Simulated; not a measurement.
# Formation energy and levels of the substitutional impurity Zr_La in LaOF (P4/nmm), part 2 of 2

Aim: at which Fermi levels does Zr_La in LaOF (P4/nmm) change its charge? The model is a cell of 24 host atoms with 1 La taken out and 1 Zr put in.

Place-levels on r2SCAN runs: charge-transition levels and formation energies with image-charge correction and potential alignment at the atomic sites; PAW set soft_1.

So far. Step 5 (Placing the levels, r2SCAN, cutoff 300): Under r2SCAN the gap is 5.04 eV, (+1/0) 4.26 eV. Step 6 (Levels against the band edges, r2SCAN, cutoff 380): Under r2SCAN the gap is 5.06 eV, (+1/0) 4.27 eV; the stage before (r2SCAN) gave a gap of 5.04 eV and levels within 0.01 eV of these.

### 7. Placing the levels, r2SCAN, cutoff 460

Contents of qp1.s2/input.yaml:

```yaml
crystal:
  checkpoint: "../qp1.relax.run"
  host: checkpoint
total_charge: 1
basis:
  ecutwfc: 460
  xc_grid: 2
hamiltonian:
  xc: r2scan
  pseudopotentials: { kind: paw, paw: { folder: soft_1 } }
kpoints:
  mp_grid: { grid: [2, 2, 2], shift: [0.5, 0.5, 0.5] }
scf:
  occupations: { method: fermi_dirac, width: 0.01 }
  max_iter: 80
output:
  forces: true
  eigenvalues: true
  charged_corrections:
    epsilon: [3.78, 3.78, 3.33]
    static_epsilon: [17.96, 17.96, 12.95]
    defect_position: [0.357786, 0.607786, 0.25]
checkpoint:
  write: "../qp1.s2.run"
  compress: false
  write_wavefunctions: false
  write_every: 100000
```

Elapsed: 12 s, on 8 threads of AMD EPYC 7B13 (Zen 3), shared host; peak memory 1.6 GiB.

Contents of levels.s2.yaml:

```yaml
host:
  run: host.s2.run
  levels_from: { run: edges.s2.run }
states: [q0_M1.s2.run, qp1.s2.run]
geometry_from:
  q0_M1.s2.run: q0_M1.relax.run
  qp1.s2.run: qp1.relax.run
  host.s2.run: host.relax.run
```

Launch:

```bash
$ dft place-levels levels.s2.yaml -- --threads 8 --pin off --max-ram 15073MiB
```

Numbers of over 12 decimals in the logs are rounded to 6 here.

Log:

```text
(+1/0) 4.265 eV above the valence edge, 0.791 eV under the conduction edge
[...]
[... the lines on each state left out ...]
```

Elapsed: 0.2 s, on 8 threads.

Under r2SCAN the gap is 5.06 eV, (+1/0) 4.27 eV; the stage before (r2SCAN) gave a gap of 5.06 eV and levels within 0.00 eV of these.

### 8. place-levels, r2SCAN, cutoff 600

qp1.s3/input.yaml, as its differences from qp1.s2/input.yaml of step 7:

```diff
@@ -5,3 +5,3 @@
 basis:
-  ecutwfc: 460
+  ecutwfc: 600
   xc_grid: 2
@@ -23,3 +23,3 @@
 checkpoint:
-  write: "../qp1.s2.run"
+  write: "../qp1.s3.run"
   compress: false
```

Wall time 17 s (8 threads); peak memory 2.2 GiB.

Contents of levels.s3.yaml:

```yaml
host:
  run: host.s3.run
  levels_from: { run: edges.s3.run }
states: [q0_M1.s3.run, qp1.s3.run]
geometry_from:
  q0_M1.s3.run: q0_M1.relax.run
  qp1.s3.run: qp1.relax.run
  host.s3.run: host.relax.run
```

Launch:

```bash
$ dft place-levels levels.s3.yaml -- --threads 8 --pin off --max-ram 15073MiB
```

Log:

```text
(+1/0) 4.263 eV above the valence edge, 0.792 eV under the conduction edge
[...]
[... the lines on each state left out ...]
```

The job ended after 0.18 s (8 threads).

Under r2SCAN the gap is 5.06 eV, (+1/0) 4.26 eV; the stage before (r2SCAN) gave a gap of 5.06 eV and levels within 0.00 eV of these.

### 9. Placing the levels, r2SCAN, cutoff 700

qp1.s4/input.yaml, as its differences from qp1.s3/input.yaml of step 8:

```diff
@@ -5,3 +5,3 @@
 basis:
-  ecutwfc: 600
+  ecutwfc: 700
   xc_grid: 2
@@ -23,3 +23,3 @@
 checkpoint:
-  write: "../qp1.s3.run"
+  write: "../qp1.s4.run"
   compress: false
```

It took 20 s on 8 threads; peak memory 2.5 GiB; 2.6 min of CPU time.

Contents of levels.s4.yaml:

```yaml
host:
  run: host.s4.run
  levels_from: { run: edges.s4.run }
states: [q0_M1.s4.run, qp1.s4.run]
geometry_from:
  q0_M1.s4.run: q0_M1.relax.run
  qp1.s4.run: qp1.relax.run
  host.s4.run: host.relax.run
```

Launch:

```bash
$ dft place-levels levels.s4.yaml -- --threads 8 --pin off --max-ram 15073MiB
```

Log:

```text
(+1/0) 4.264 eV above the valence edge, 0.791 eV under the conduction edge
[...]
[... the lines on each state left out ...]
```

Wall time 0.14 s (8 threads).

Under r2SCAN the gap is 5.06 eV, (+1/0) 4.26 eV; the stage before (r2SCAN) gave a gap of 5.06 eV and levels within 0.00 eV of these.

### 10. place-levels, r2SCAN, cutoff 800

qp1.s5/input.yaml, as its differences from qp1.s4/input.yaml of step 9:

```diff
@@ -5,3 +5,3 @@
 basis:
-  ecutwfc: 700
+  ecutwfc: 800
   xc_grid: 2
@@ -23,3 +23,3 @@
 checkpoint:
-  write: "../qp1.s4.run"
+  write: "../qp1.s5.run"
   compress: false
```

Elapsed: 25 s, on 8 threads; peak memory 3 GiB; 3.1 min of CPU time.

Contents of levels.s5.yaml:

```yaml
host:
  run: host.s5.run
  levels_from: { run: edges.s5.run }
states: [q0_M1.s5.run, qp1.s5.run]
geometry_from:
  q0_M1.s5.run: q0_M1.relax.run
  qp1.s5.run: qp1.relax.run
  host.s5.run: host.relax.run
```

Launch:

```bash
$ dft place-levels levels.s5.yaml -- --threads 8 --pin off --max-ram 15073MiB
```

Log:

```text
(+1/0) 4.264 eV above the valence edge, 0.791 eV under the conduction edge
[...]
[... the lines on each state left out ...]
```

The job ended after 0.17 s (8 threads).

Under r2SCAN the gap is 5.06 eV, (+1/0) 4.26 eV; the stage before (r2SCAN) gave a gap of 5.06 eV and levels within 0.00 eV of these.

### 11. Side by side

Levels between neighbouring charges, in eV above each run's own valence top:

```csv
,gap (eV),(+1/0),CPU time a state at this stage (restarts are quicker than cold starts)
"r2SCAN, 2×2×2 shifted mesh",5.06,4.27,2.1 min
cutoff 300 eV,5.04,4.26,80 s
cutoff 380 eV,5.06,4.27,1.7 min
cutoff 460 eV,5.06,4.27,2.3 min
cutoff 600 eV,5.06,4.26,3.4 min
cutoff 700 eV,5.06,4.26,4.1 min
cutoff 800 eV,5.06,4.26,4.9 min
```

Cost of the single points in the series (mean over the states), on AMD EPYC 7B13 (Zen 3), shared host:

```csv
setting,threads,wall time,peak memory (GiB),SCF cycles,plane waves
cutoff 300 eV,8,11 s,1.6,15,4605
cutoff 380 eV,8,14 s,2.1,15,6487
cutoff 460 eV,8,18 s,2.7,15,8673
cutoff 600 eV,8,28 s,3.6,15,12947
cutoff 700 eV,8,33 s,4.2,15,16353
cutoff 800 eV,8,39 s,5.1,15,19883
```

### 12. What came out

* gap of the host: 5.06 eV (r2SCAN)
* level (plus 1/0): 4.27 eV above the valence top
* lowest of the charges placed, just above the valence top (0.02 eV): +1
* lowest of the charges placed, just below the conduction bottom (0.02 eV): 0
* lowest formation energy at mid-gap of the charges run, elemental references: 0.85 eV

**Reading.** Of the charges placed (0 and +1), the lowest changes at 4.27 eV (+1/0) above the valence top, in a gap of 5.06 eV. Charges above +1 and below 0 were not placed, so these runs say nothing of levels that involve them. States placed: +1 at 0 μB; 0 at 1 μB. Other spin states or structures, where not listed, weren't placed. Against the last setting (cutoff 800 eV) the levels differ by up to 0.00 eV at cutoff 300 eV, 0.00 eV at cutoff 380 eV, 0.00 eV at cutoff 460 eV, 0.00 eV at cutoff 600 eV, 0.00 eV at cutoff 700 eV; coarse members of the series are not the defect's levels. Zr is taken at its element; compounds, which aren't counted here, bound the chemical potentials and would shift these formation energies. Going from one point at (¼, ¼, ¼) to a 2×2×2 shifted mesh moves the levels that carry no band-filling term by up to 0.12 eV and formation energies against the elements by up to 0.24 eV. The program doubts the alignment of potentials for at least one state, a sign that the cell is small. Limits: the images are only 8.2 Å apart; r2SCAN makes the gap too small and tends to spread out bound carriers; where a gas molecule sets a chemical potential or the host's formation energy, its binding is uncorrected; spin–orbit coupling, which can matter with heavy atoms, is left out; force components of up to 0.31 eV/Å remain in a run at the final settings.

[Logs are printed without paths, hosts, clocks, repeated set-up lines and the standing remarks that a program may print on its own settings, such as how far it seeks lower states.]

[Hosts, paths, dates, database ids (printed as entryN), source tags and the programs' standing remarks are cut or masked in the printed files.]

[Where a table of states has a column of steps, it counts the stored structures, which are thinned; the runs took as many ionic steps or more.]

[A defect's name tells the site on which it was built; relaxed atoms can leave that site.]

[For some hosts the program warned that the k-mesh of the response run may be too coarse for force constants and the static dielectric constant; such warnings are not shown here.]
